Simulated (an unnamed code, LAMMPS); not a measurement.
## How settings change the result for liquid (K,Li)2CO3 at 1000 K (186 atoms)

Aim: see how far forces, energy, pressure and gap of liquid (K,Li)2CO3 at 1000 K (186 atoms) move when the settings change, and what each change costs. A setting counts as converged where the r.m.s. difference of forces stays under 1 % of the r.m.s. force.

Method: Kohn-Sham DFT, PBE, PAW (set soft_2), plane waves, in the unnamed code.

### Step 1. The starting structure

The cell holds 186 atoms: 31 C, 93 O, 24 K and 38 Li. Its edges and angles: a = 13.884 Å, b = 13.884 Å, c = 13.884 Å, α = 90.0°, β = 90.0°, γ = 90.0°. 24 K+, 38 Li+, 31 CO3 2- placed at random, at 1.9 g/cm³; overlaps pushed apart, then 10 ps at 1400 K with harmonic planar carbonate ions with charges +1 on C and -1 on O; Joung-Cheatham ions (J. Phys. Chem. B 112, 9020 (2008)); charges of ions scaled by 0.8. Snapshot after 20 ps at 1000 K and fixed volume. The starting density is a measured one.

Before any run, some limits are plain. The starting topology of bonds comes from the classical model, and needn't be the one that DFT or experiment would give. Sampling is at Γ alone, for a cell whose shortest periodic width is 14 Å.

### Step 2. The classical run that made the cell

A classical potential makes the cell.

This step: classical MD, harmonic planar carbonate ions with charges +1 on C and -1 on O; Joung-Cheatham ions (J. Phys. Chem. B 112, 9020 (2008)); charges of ions scaled by 0.8 (LAMMPS 22 Jul 2025 - Update 4).

Contents of in.lmp:

```
# liquid (K,Li)2CO3
units real
atom_style full
boundary p p p
bond_style harmonic
angle_style harmonic
dihedral_style opls
improper_style harmonic
special_bonds lj 0 0 0.5 coul 0 0 0.75
read_data data.lmp
neigh_modify delay 0 every 1 check yes one 4000
comm_modify cutoff 12.0
timestep 0.5
thermo_style custom step time temp pe press density
thermo_modify norm yes
# push overlapping molecules apart
pair_style soft 2.6
pair_coeff * * 0.0
variable a equal ramp(1,60)
fix ad all adapt 1 pair soft a * * v_a
velocity all create 1400 878325 mom yes dist gaussian
fix lim all nve/limit 0.03
fix lan all langevin 1400 1400 50 878326 zero yes
thermo 1000
run 3000 post no
unfix ad
pair_style lj/cut/coul/long 9.0
pair_modify mix arithmetic tail yes
pair_coeff 1 1 0.0860 3.4000   # C
pair_coeff 2 2 0.1553 3.1660   # O
pair_coeff 3 3 0.4297 2.8384   # K
pair_coeff 4 4 0.3367 1.4094   # Li
kspace_style pppm 1.0e-4
thermo 100
# [... 16 lines left out ...]
compute msd all msd com yes
thermo 5000
fix md all nvt temp 1000 1000 100
run 20000 post no
print "== T1000: mean square displacement over the hold $(c_msd[4]:%.2f) A^2"
unfix md
uncompute msd
write_dump all custom T1000.dump id type xs ys zs modify sort id
```

Run with:

```sh
$ lmp -in in.lmp -log none -nocite
```

Numbers of over 12 decimals in the logs are rounded to 6 here.

The program printed:

```text
LAMMPS (22 Jul 2025 - Update 4)
Reading data file ...
  orthogonal box = (0 0 0) to (13.88403 13.88403 13.88403)
  186 atoms
  orthogonal box = (0 0 0) to (13.88403 13.88403 13.88403)
  93 bonds
  93 angles
  31 impropers
   Step          Time           Temp          PotEng         Press         Density
         0   0              1400           0.083297556    14611.538      1.9000018
      1000   500            1363.0986      2.802052       45376.145      1.9000018
      2000   1000           1421.6957      2.8046519      56262.768      1.9000018
      3000   1500           1529.9217      2.4913889      66049.993      1.9000018
PPPM initialization ...
  G vector (1/distance) = 0.31385393
  grid = 10 10 10
  estimated relative force accuracy = 5.4498515e-05
   Step          Time           Temp          PotEng         Press         Density
[... 14 lines left out ...]
      2000   1000           1426.3739     -53.834897      10341.815      1.9000018
   Step          Time           Temp          PotEng         Press         Density
      2000   1000           1426.3739     -53.834897      10341.815      1.9000018
[... 5 lines left out ...]
   Step          Time           Temp          PotEng         Press         Density
[... 4 lines left out ...]
   Step          Time           Temp          PotEng         Press         Density
[... 2 lines left out ...]
     25000   24000          1011.5424     -55.712624     -5116.8756      1.9000018
     30000   29000          1045.9508     -55.77495       1857.2422      1.9000018
     35000   34000          1056.9578     -55.349376      10974.234      1.9000018
     37000   36000          1027.6027     -55.402673     -11047.95       1.9000018
== T1000: mean square displacement over the hold 16.73 A^2
```

The input also reads data.lmp (atoms, bonds and types; not printed here).

### Step 3. Plane-wave single point

This run is the reference for what follows, at a cutoff of 420 eV.

Contents of input.yaml:

```yaml
crystal:
  lattice:
    - [13.88403, 0.0, 0.0]
    - [0.0, 13.88403, 0.0]
    - [0.0, 0.0, 13.88403]
  atoms:
    - { symbol: C, position: [0.63327, 0.95216, 0.21624] }
    - { symbol: O, position: [0.61136, 0.88458, 0.16444] }
    - { symbol: O, position: [0.62023, 0.04479, 0.20168] }
    - { symbol: O, position: [0.68575, 0.92386, 0.27282] }
    - { symbol: C, position: [0.14255, 0.45262, 0.47715] }
    - { symbol: O, position: [0.21848, 0.5034, 0.48493] }
    - { symbol: O, position: [0.07255, 0.49006, 0.43314] }
    - { symbol: O, position: [0.13728, 0.36771, 0.52969] }
    - { symbol: C, position: [0.53256, 0.5663, 0.48822] }
    - { symbol: O, position: [0.45537, 0.51938, 0.47125] }
    - { symbol: O, position: [0.53784, 0.59752, 0.57332] }
    - { symbol: O, position: [0.60514, 0.56299, 0.43021] }
    - { symbol: C, position: [0.26796, 0.66716, 0.871] }
    - { symbol: O, position: [0.2356, 0.7321, 0.80727] }
    - { symbol: O, position: [0.24043, 0.6824, 0.96508] }
    - { symbol: O, position: [0.30356, 0.59049, 0.83456] }
    - { symbol: C, position: [0.05778, 0.99288, 0.86599] }
    - { symbol: O, position: [0.09789, 0.03187, 0.79682] }
    - { symbol: O, position: [0.07186, 0.90727, 0.89323] }
    - { symbol: O, position: [0.00801, 0.04925, 0.90631] }
    - { symbol: C, position: [0.64584, 0.87288, 0.64084] }
    - { symbol: O, position: [0.68739, 0.81274, 0.58289] }
    - { symbol: O, position: [0.55747, 0.83706, 0.67238] }
    - { symbol: O, position: [0.68093, 0.95121, 0.64805] }
    - { symbol: C, position: [0.46713, 0.80692, 0.35224] }
    - { symbol: O, position: [0.45096, 0.78734, 0.44518] }
    - { symbol: O, position: [0.53624, 0.75011, 0.32264] }
    - { symbol: O, position: [0.42638, 0.84535, 0.28584] }
    - { symbol: C, position: [0.89136, 0.17194, 0.68141] }
    - { symbol: O, position: [0.83303, 0.24178, 0.68565] }
    - { symbol: O, position: [0.97682, 0.18217, 0.66288] }
    - { symbol: O, position: [0.86595, 0.07954, 0.68771] }
    [... 148 atom lines left out ...]
    - { symbol: Li, position: [0.77112, 0.0015, 0.74688] }
    - { symbol: Li, position: [0.94913, 0.98671, 0.76005] }
    - { symbol: Li, position: [0.26156, 0.42029, 0.88397] }
    - { symbol: Li, position: [0.36028, 0.18858, 0.29272] }
    - { symbol: Li, position: [0.77064, 0.6964, 0.54041] }
    - { symbol: Li, position: [0.59115, 0.85436, 0.01293] }
kpoints:
  mp_grid: { grid: [1, 1, 1] }
hamiltonian:
  xc: pbe
scf:
  occupations: { method: gaussian, width: 0.05 }
output:
  forces: true
  stress: true
  populations: true
  dos:
    method: { smearing: { sigma: 0.15 } }
    de: 0.1
    projected: { site_lists: { C: [C], K: [K], Li: [Li], O: [O] } }
  eigenvalues: true
  write_density: true
  write_potential: true
  volumetric_format: npy
```

Run with:

```sh
$ dft run input.yaml --threads 8 --pin off --max-ram 15872MiB --backend cpu --events-out ev --progress --plain --runs-dir out
```

The program printed:

```text
Engine: dft, aarch64-unknown-linux-gnu
Pseudopotentials: kind: paw
Pseudopotential: C, paw, valence charge 4, recommended cutoff 420 eV (normal), C.paw
Pseudopotential: O, paw, valence charge 6, recommended cutoff 420 eV (normal), O.paw
Pseudopotential: K, paw, valence charge 9, recommended cutoff 420 eV (normal), K.paw
Pseudopotential: Li, paw, valence charge 3, recommended cutoff 420 eV (normal), Li.paw
[... 5 lines on functional and potentials left out ...]
Crystal: 186 atoms, lattice volume = 2676.373 Å³
Basis set: ecut = 420 eV, 52299 PW (Γ), exchange–correlation on 192×192×192 points (8 copies of the dense FFT grid, shifted against one another)
Bands: 692, of which v1, the nominal top of the filled ones, is band 506 counted from 1 (505 counted from 0)
Symmetry: 1 space group operations
Space group: P1 (ITA 1), of the structure as read, at distance tolerance 1.4e-4 Å
k-points: 1
[... 9 lines on functional and potentials left out ...]
Initial density: superposition of atomic densities (neutral atoms: chi_scale 0, normalization atom), corrected by the library's trained network
Initial wavefunctions: pseudopotential atomic-orbital guess
Functional: x = pbe(κ = 0.804, μ = 0.219515), c = pbe(β = 0.066725)
SCF iter   1: F=—  HF=-105302.347737 eV  |F-HF|=—  |Δ(HF+E_count)|=         —  Δρ=2.69e-3  dr2=3.25e-1  ethr=1.77e-3  ⟨swp⟩=5.0  Hψ=2702  notcnv=0  defer=173
preconditioner: auto → Resta (q_TF=auto, 2.320 Å⁻¹)  ε∞=2.9  [insulator: Δε(μ)=2.121 eV  Ē_g=15.527 eV  σ=0.050 eV  W_gap=1.00  n_scr=586 (ndim 8)  ℏωp=21.4 eV  f_vac=0.189  D(μ)=0.00/eV (n_scr^D=0)  ε∞_Penn≈2.9]
SCF iter   2: F=—  HF=-105302.300738 eV  |F-HF|=—  |Δ(HF+E_count)|=   4.70e-2  Δρ=1.41e-3  dr2=8.84e-2  ethr=3.21e-5  ⟨swp⟩=2.0  Hψ=1179  notcnv=0  defer=180
SCF iter   3: F=—  HF=-105302.305071 eV  |F-HF|=—  |Δ(HF+E_count)|=   4.33e-3  Δρ=9.09e-4  dr2=3.66e-2  ethr=8.74e-6  ⟨swp⟩=2.0  Hψ=947  notcnv=0  defer=180
SCF iter   4: F=—  HF=-105302.300551 eV  |F-HF|=—  |Δ(HF+E_count)|=   4.52e-3  Δρ=4.71e-4  dr2=7.29e-3  ethr=3.61e-6  ⟨swp⟩=3.0  Hψ=1121  notcnv=0  defer=180
SCF iter   5: F=—  HF=-105302.299542 eV  |F-HF|=—  |Δ(HF+E_count)|=   1.01e-3  Δρ=2.17e-4  dr2=1.23e-3  ethr=7.21e-7  ⟨swp⟩=3.0  Hψ=1121  notcnv=0  defer=180
SCF iter   6: F=—  HF=-105302.299601 eV  |F-HF|=—  |Δ(HF+E_count)|=   5.84e-5  Δρ=8.50e-5  dr2=1.66e-4  ethr=1.22e-7  ⟨swp⟩=2.0  Hψ=1228  notcnv=0  defer=181
SCF iter   7: F=—  HF=-105302.299680 eV  |F-HF|=—  |Δ(HF+E_count)|=   7.95e-5  Δρ=3.75e-5  dr2=3.37e-5  ethr=1.64e-8  ⟨swp⟩=2.0  Hψ=944  notcnv=0  defer=181
SCF iter   8: F=—  HF=-105302.303620 eV  |F-HF|=—  |Δ(HF+E_count)|=   3.94e-3  Δρ=1.17e-5  dr2=3.36e-6  ethr=3.33e-9  ⟨swp⟩=3.0  Hψ=1018  notcnv=0  defer=181
SCF iter   9: F=—  HF=-105302.303624 eV  |F-HF|=—  |Δ(HF+E_count)|=   3.64e-6  Δρ=6.93e-6  dr2=1.12e-6  ethr=3.32e-10  ⟨swp⟩=3.0  Hψ=933  notcnv=0  defer=181
SCF iter  10: F=—  HF=-105302.303624 eV  |F-HF|=—  |Δ(HF+E_count)|=   2.91e-7  Δρ=2.32e-6  dr2=1.30e-7  ethr=1.10e-10  ⟨swp⟩=3.0  Hψ=956  notcnv=0  defer=181
SCF iter  11: F=-105302.303624 eV  HF=-105302.303624 eV  |F-HF|=1.69e-8  |Δ(HF+E_count)|=   8.31e-8  Δρ=7.08e-7  dr2=1.52e-8  ethr=9.88e-12  ⟨swp⟩=20.0  Hψ=6048  notcnv=0
SCF 1 converged in 11 iterations: F = -105302.303624 eV  dr2 = 1.52e-8
  greatest PAW one-centre occupation: 1.000 electrons in one spin orbital (limit 2), on the Li atom at site 165 (counted from 0), in its partial waves of l = 0
SCF converged after 11 iterations
Free energy (F): -105302.303624 eV
Harris-Foulkes:  -105302.303624 eV  (|F-HF|=1.69e-8)
Internal energy: -105302.303624 eV  (E = F + TS)
E sigma→0 (E₀):  -105302.303624 eV
Fermi energy:    3.854033 eV
--- Per-component energies (eV) ---
  E_band       = -9904.397378
  E_kinetic    = 26202.409935
  E_local      = -77043.839025  (includes V_loc(G=0)·N_el)
  E_nonlocal   = 4388.605062
  E_hartree    = 28201.480626
  E_xc         = -12015.052016
  E_vxc        = -15093.480933  (∫ρ·V_xc dr)
  E_paw        = -37387.775082  (= ΣΔE_a)
  E_vpaw       = -4761.282788  (= ΣTr[D̂ρ^β])
  E_aug_tail   = 0.232297  (compensation charges beyond the density's cutoff)
  E_ewald      = -37648.365420
  E_smearing   = -0.000000  (= −TS)
  E_closure    = 0.000000  (closes the sum)
  Σ components = -105302.303624   (vs F -105302.303624, Δ=0.00e0)
--- Forces (eV/Å), atoms counted from 1 ---
  atom   1  C     -2.48388640     5.73717114    -5.11740811
  atom   2  O     -4.95597219    -4.11011152    -7.77541516
  atom   3  O     -0.71892936    -0.42190806    -0.38708135
  atom   4  O     10.15427632    -2.03283159    12.23603723
  atom   5  C      0.86468818    -1.66392349     3.19924131
  atom   6  O      1.45789222     0.36341094     0.47025397
  atom   7  O     -2.24518050    -0.05352998    -1.59872737
  atom   8  O     -0.27286070     1.75954078    -2.25868590
  atom   9  C     -0.27679841    -3.08644564    -0.69503245
  atom  10  O     -1.14594741    -0.50332428    -1.58525787
  atom  11  O      0.98490942     2.78067772     2.90991147
  atom  12  O      0.17569269     0.55382435    -0.34612488
  atom  13  C     -3.10084234     0.97289077     0.63869022
  atom  14  O      0.31786746     0.11874091     0.62214070
[...]
atom 185  Li     0.02609172     0.34250641     0.00005578
  atom 186  Li    -0.07682029    -0.61630074     0.22852160
  max |Σ_I F_I| component: 4.02e-5 eV/Å
--- Stress (GPa, compression-positive) ---
        4.196939       0.204718       1.649802
        0.204718       4.192281      -0.780252
        1.649802      -0.780252       4.302079
  P = ⅓ Tr σ = 4.2304 GPa (42.304 kbar)
--- Band table (eV) ---
  k-point 0: bands = ["-43.4649", "-43.2734", "-43.1185", "-43.0460", [... 676 levels ...], "11.5396", "11.5412", "11.5491", "11.5814", "11.6064", "11.6257", "11.6471", "11.6631", "11.6865", "11.7024", "11.7127", "11.7346"]
--- Löwdin populations: 186 sites ---
  site symbol       q [e]
     0      C      3.3253
     1      O      6.6641
     2      O      6.7085
[...]
185     Li      2.2471
  spilling = 0.009207 (of n_electrons = 1012.000000)
```

Run time: 61 s. Hardware: 8 threads of Arm Neoverse V1, shared host; peak memory 4.5 GiB.

Read from the output:

- free energy: -105302.3036 eV
- free energy per atom: -566.1414 eV/atom
- SCF cycles: 11
- pressure: 4.23 GPa
- r.m.s. force component: 2.302 eV/Å
- longest force: 16.03 eV/Å
- Fermi energy: 3.854 eV
- gap (highest filled to lowest empty level): 1.542 eV
- spilling of the projection: 0.009207

The r.m.s. force component of 2.3 eV/Å and the pressure of 4.2 GPa set the scale for the differences below.

[end of part 1 of 4]

[Logs are printed without paths, hosts, clocks, repeated set-up lines and the standing remarks that a program may print on its own settings, such as how far it seeks lower states.]

[Hosts, paths, dates, database ids (printed as entryN), source tags and the programs' standing remarks are cut or masked in the printed files.]
